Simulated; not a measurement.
## BaMn2Sb2: parallel and opposed starts

Aim: find out whether BaMn2Sb2 carries moments, and which collinear order costs least.

Program: an electronic-structure code. Level of theory: PBE; plane-wave spin-polarised DFT, collinear, PAW, self-consistent single point; PAW set soft_1. Results are calculated unless marked as measured.

Most raw output is cut from this account.

### 1. The structure

Symmetry: I4/mmm, No. 139, tetragonal system. The conventional cell has a = 4.530 Å, b = 4.530 Å, c = 12.944 Å, α = 90.00°, β = 90.00°, γ = 90.00°. Nearest to Ba lie 8 Sb at 3.66 Å and 8 Mn at 3.95 Å. Nearest to Mn lie 4 Sb at 2.70 Å and 4 Mn at 3.20 Å and 4 Ba at 3.95 Å. Sb has 4 Mn at 2.70 Å and 1 Sb at 3.53 Å and 4 Ba at 3.66 Å nearest. Farther neighbours are not listed.

Coordinates:

```cif
data_structure
_symmetry_space_group_name_H-M 'P 1'
_symmetry_Int_Tables_number 1
_cell_length_a 7.2213
_cell_length_b 7.2213
_cell_length_c 7.2213
_cell_angle_alpha 143.438
_cell_angle_beta 143.438
_cell_angle_gamma 52.668
_cell_volume 132.83
loop_
_atom_site_label
_atom_site_type_symbol
_atom_site_fract_x
_atom_site_fract_y
_atom_site_fract_z
_atom_site_occupancy
Ba1 Ba 0.00000 0.00000 0.00000 1
Mn2 Mn 0.75000 0.25000 0.50000 1
Mn3 Mn 0.25000 0.75000 0.50000 1
Sb4 Sb 0.63623 0.63623 0.00000 1
Sb5 Sb 0.36377 0.36377 0.00000 1
```

### 2. Start 1: ferro ++

The first start has every moment pointing the same way.

The input, input.yaml:

```yaml
crystal:
  lattice:
    - [-2.265153, 2.265153, 6.471912]
    - [2.265153, -2.265153, 6.471912]
    - [2.265153, 2.265153, -6.471912]
  atoms:
    - { symbol: Ba, position: [0.0, 0.0, 0.0] }
    - { symbol: Mn, position: [0.75, 0.25, 0.5], spin: 3.5 }
    - { symbol: Mn, position: [0.25, 0.75, 0.5], spin: 3.5 }
    - { symbol: Sb, position: [0.636233, 0.636233, 0.0] }
    - { symbol: Sb, position: [0.363767, 0.363767, 0.0] }
magnetization:
  spin_polarized: true
kpoints:
  mp_grid: { grid: [10, 10, 10] }
hamiltonian:
  xc: pbe
  pseudopotentials: { kind: paw, paw: { folder: soft_1 } }
scf:
  occupations: { method: fermi_dirac, width: 0.05 }
  lower_state_search: "off"
checkpoint:
  write: ground.run
  compress: false
  write_wavefunctions: false
  write_every: 100000
```

On the command line:

```bash
$ dft run input.yaml --threads 4 --pin off --max-ram 8192MiB --backend cpu --events-out ev --progress --plain --runs-dir out
```

The job ended after 35 s (4 threads of Arm Neoverse V1, shared host; peak memory 1 GiB).

Site moment by atom:

```csv
atom,site moment (μB)
Ba1,0.05
Mn2,3.58
Mn3,3.58
Sb4,-0.06
Sb5,-0.06
```

The run ends ferromagnetic, with moments up to 3.58 μB.

### 3. Run 2 (antiferro q=(1/2,1/2,1/2) +−−+)

Wavevectors q are in fractions of the reciprocal vectors of the first cell as typed.

Now an order with opposed moments, at the same cutoff and smearing.

The cell is doubled to 10 atoms to hold this order.

input.yaml, the sections that differ from step 2:

```yaml
crystal:
  lattice:
    - [-4.530306, 4.530306, 12.943824]
    - [0.0, 0.0, 12.943824]
    - [0.0, 4.530306, 0.0]
  atoms:
    - { symbol: Ba, position: [0.0, 0.0, 0.0] }
    - { symbol: Ba, position: [0.5, 0.0, 0.0] }
    - { symbol: Mn, position: [0.0, 0.25, 0.5], spin: 3.5 }
    - { symbol: Mn, position: [0.5, 0.25, 0.5], spin: -3.5 }
    - { symbol: Mn, position: [0.5, 0.75, 0.5], spin: -3.5 }
    - { symbol: Mn, position: [0.0, 0.75, 0.5], spin: 3.5 }
    - { symbol: Sb, position: [0.0, 0.636233, 0.0] }
    - { symbol: Sb, position: [0.5, 0.636233, 0.0] }
    - { symbol: Sb, position: [0.0, 0.363767, 0.0] }
    - { symbol: Sb, position: [0.5, 0.363767, 0.0] }
kpoints:
  mp_grid: { grid: [5, 10, 10] }
# magnetization, hamiltonian, scf, checkpoint: as in step 2
```

It took 35 s on 4 threads; peak memory 2 GiB.

Site moment by atom:

```csv
atom,site moment (μB)
Ba1,0.00
Ba2,0.00
Mn3,3.66
Mn4,-3.66
Mn5,-3.66
Mn6,3.66
Sb7,0.00
Sb8,0.00
Sb9,0.00
Sb10,0.00
```

The run ends antiferromagnetic, with moments up to 3.66 μB, 82.5 meV an atom below the first run in free energy.

### 4. Run 3 (antiferro +−)

The density is converged from the given moments; the state reached depends on that start.

input.yaml, the sections that differ from step 3:

```yaml
crystal:
  lattice:
    - [-2.265153, 2.265153, 6.471912]
    - [2.265153, -2.265153, 6.471912]
    - [2.265153, 2.265153, -6.471912]
  atoms:
    - { symbol: Ba, position: [0.0, 0.0, 0.0] }
    - { symbol: Mn, position: [0.75, 0.25, 0.5], spin: 3.5 }
    - { symbol: Mn, position: [0.25, 0.75, 0.5], spin: -3.5 }
    - { symbol: Sb, position: [0.636233, 0.636233, 0.0] }
    - { symbol: Sb, position: [0.363767, 0.363767, 0.0] }
kpoints:
  mp_grid: { grid: [10, 10, 10] }
# magnetization, hamiltonian, scf, checkpoint: as in step 3
```

The job ended after 61 s (4 threads; peak memory 1.1 GiB; 4 min of CPU time).

Site moment by atom:

```csv
atom,site moment (μB)
Ba1,0.00
Mn2,3.67
Mn3,-3.67
Sb4,0.00
Sb5,0.00
```

The run ends antiferromagnetic, with moments up to 3.67 μB, 94.4 meV an atom below the first run in free energy.

### 5. Order 4, typed as antiferro q=(0,0,1/2) +−+−

The cell is doubled to 10 atoms to hold this order.

input.yaml, the sections that differ from step 4:

```yaml
crystal:
  lattice:
    - [-2.265153, 2.265153, 6.471912]
    - [2.265153, -2.265153, 6.471912]
    - [4.530306, 4.530306, -12.943824]
  atoms:
    - { symbol: Ba, position: [0.0, 0.0, 0.0] }
    - { symbol: Ba, position: [0.0, 0.0, 0.5] }
    - { symbol: Mn, position: [0.75, 0.25, 0.25], spin: 3.5 }
    - { symbol: Mn, position: [0.75, 0.25, 0.75], spin: -3.5 }
    - { symbol: Mn, position: [0.25, 0.75, 0.25], spin: 3.5 }
    - { symbol: Mn, position: [0.25, 0.75, 0.75], spin: -3.5 }
    - { symbol: Sb, position: [0.636233, 0.636233, 0.0] }
    - { symbol: Sb, position: [0.636233, 0.636233, 0.5] }
    - { symbol: Sb, position: [0.363767, 0.363767, 0.0] }
    - { symbol: Sb, position: [0.363767, 0.363767, 0.5] }
kpoints:
  mp_grid: { grid: [10, 10, 5] }
# magnetization, hamiltonian, scf, checkpoint: as in step 4
```

It took 58 s on 4 threads; peak memory 2.7 GiB.

The run ends antiferromagnetic, with moments up to 3.66 μB, 56.6 meV an atom below the first run in free energy.

### 6. Run 5 (antiferro q=(1/2,1/2,1/2) +−+−)

This order needs a doubled cell of 10 atoms.

input.yaml, the sections that differ from step 5:

```yaml
crystal:
  lattice:
    - [-4.530306, 4.530306, 12.943824]
    - [0.0, 0.0, 12.943824]
    - [0.0, 4.530306, 0.0]
  atoms:
    - { symbol: Ba, position: [0.0, 0.0, 0.0] }
    - { symbol: Ba, position: [0.5, 0.0, 0.0] }
    - { symbol: Mn, position: [0.0, 0.25, 0.5], spin: 3.5 }
    - { symbol: Mn, position: [0.5, 0.25, 0.5], spin: -3.5 }
    - { symbol: Mn, position: [0.5, 0.75, 0.5], spin: 3.5 }
    - { symbol: Mn, position: [0.0, 0.75, 0.5], spin: -3.5 }
    - { symbol: Sb, position: [0.0, 0.636233, 0.0] }
    - { symbol: Sb, position: [0.5, 0.636233, 0.0] }
    - { symbol: Sb, position: [0.0, 0.363767, 0.0] }
    - { symbol: Sb, position: [0.5, 0.363767, 0.0] }
kpoints:
  mp_grid: { grid: [5, 10, 10] }
# magnetization, hamiltonian, scf, checkpoint: as in step 5
```

Elapsed: 36 s, on 4 threads; peak memory 2 GiB.

The run ends antiferromagnetic, with moments up to 3.60 μB, 10.2 meV an atom above the first run in free energy.

### 7. Start 6: antiferro q=(0,1/2,0) +−+−

This order needs a doubled cell of 10 atoms.

This run holds the same structure in another cell (a 14.443 → 7.221 Å, b 12.944 → 14.443 Å, c 4.530 → 7.221 Å, α 90.0 → 143.4°, β 71.7 → 143.4°, γ 26.3 → 52.7°).

input.yaml, the sections that differ from step 6:

```yaml
crystal:
  lattice:
    - [-2.265153, 2.265153, 6.471912]
    - [4.530306, -4.530306, 12.943824]
    - [2.265153, 2.265153, -6.471912]
  atoms:
    - { symbol: Ba, position: [0.0, 0.0, 0.0] }
    - { symbol: Ba, position: [0.0, 0.5, 0.0] }
    - { symbol: Mn, position: [0.75, 0.125, 0.5], spin: 3.5 }
    - { symbol: Mn, position: [0.75, 0.625, 0.5], spin: -3.5 }
    - { symbol: Mn, position: [0.25, 0.375, 0.5], spin: 3.5 }
    - { symbol: Mn, position: [0.25, 0.875, 0.5], spin: -3.5 }
    - { symbol: Sb, position: [0.636233, 0.3181165, 0.0] }
    - { symbol: Sb, position: [0.636233, 0.8181165, 0.0] }
    - { symbol: Sb, position: [0.363767, 0.1818835, 0.0] }
    - { symbol: Sb, position: [0.363767, 0.6818835, 0.0] }
kpoints:
  mp_grid: { grid: [10, 5, 10] }
# magnetization, hamiltonian, scf, checkpoint: as in step 6
```

Run time: 72 s. Hardware: 4 threads; peak memory 3.5 GiB; 4.5 min of CPU time.

The run ends antiferromagnetic, with moments up to 3.66 μB, 41.5 meV an atom below the first run in free energy.

### 8. The states side by side

Lowest of the starts tried; no proof of the ground state. Ranking, by row:

```csv
typed order,final state,order kept,energy over the lowest (meV an atom),energy (meV a magnetic atom),largest moment (μB),net moment (μB a cell),atoms
antiferro +-,antiferromagnetic,yes,0,0,3.671,0,5
"antiferro q=(1/2,1/2,1/2) +--+",antiferromagnetic,yes,11.87,29.67,3.664,0,10
"antiferro q=(0,0,1/2) +-+-",antiferromagnetic,yes,37.83,94.58,3.657,0,10
"antiferro q=(0,1/2,0) +-+-",antiferromagnetic,yes,52.9,132.3,3.657,0,10
ferro ++,ferromagnetic,yes,94.4,236,3.581,7.573,5
"antiferro q=(1/2,1/2,1/2) +-+-",antiferromagnetic,yes,104.6,261.5,3.6,0,10
```

### 9. Against a Heisenberg model

Couplings from a run on the lowest state (constrained moments), the nearest shells, then any above a tenth of the largest J:

```csv
pair,distance (Å),mean J (meV),range within the shell (meV)
Mn–Mn,3.20,-39.5,0
Mn–Mn,4.53,-14.1,0
Mn–Mn,6.41,-1.37,0
Mn–Mn,6.47,-3.60,0
Mn–Mn,7.16,0.146,0
Mn–Mn,7.22,-0.271,0
Mn–Mn,7.90,-1.76,3.1
Mn–Mn,9.06,0.391,0
```

With E = −Σ J e·e over ordered pairs, summed pair by pair out to 11.55 Å, the orders cost (meV a magnetic atom):

```csv
typed order,self-consistent,from the couplings
antiferro +-,0.0,0.0
"antiferro q=(1/2,1/2,1/2) +--+",29.7,31.2
"antiferro q=(0,0,1/2) +-+-",94.6,49.0
"antiferro q=(0,1/2,0) +-+-",132.3,116.6
ferro ++,236.0,350.4
"antiferro q=(1/2,1/2,1/2) +-+-",261.5,306.3
```

### 10. Summary of results

```json
{"lowest state found": "antiferromagnetic (typed antiferro +−)", "largest site moment in that state": "3.67 μB", "net moment a cell in that state": "0 μB", "next state": "antiferromagnetic, 29.7 meV a magnetic atom higher"}
```

**Reading.** Of the runs that finished, the antiferromagnetic state from the start «antiferro +−» lies lowest, with moments up to 3.67 μB, 30 meV a magnetic atom below the next, another antiferromagnetic state. The moments on Mn change by no more than 3 % between the orders, so they keep their size. The couplings rank the orders otherwise than the self-consistent runs; why was not tested.

What this leaves open: Only free energies at a smearing of 0.05 eV are compared; with states at the Fermi level the differences shift at zero width. Only 6 distinct collinear end states were compared; further patterns, canted and longer-period orders are not in the ranking. The cell is a computed entry of a database, at its computed volume; whether it is the phase that this substance takes at low temperature was not checked, so the results belong to this structure alone. The program's own search for lower states was off in the run that this rests on.

[Logs and program files are shortened in this print: banners, set-up blocks, solver, clock and traceback lines can be left out without a mark of their own.]

[Logs are printed without paths, hosts, clocks, repeated set-up lines and the standing remarks that a program may print on its own settings, such as how far it seeks lower states.]

[Hosts, paths, dates, database ids (printed as entryN), source tags and the programs' standing remarks are cut or masked in the printed files.]

[Where a cell is said to come from a database of computed structures, the database is the Materials Project.]
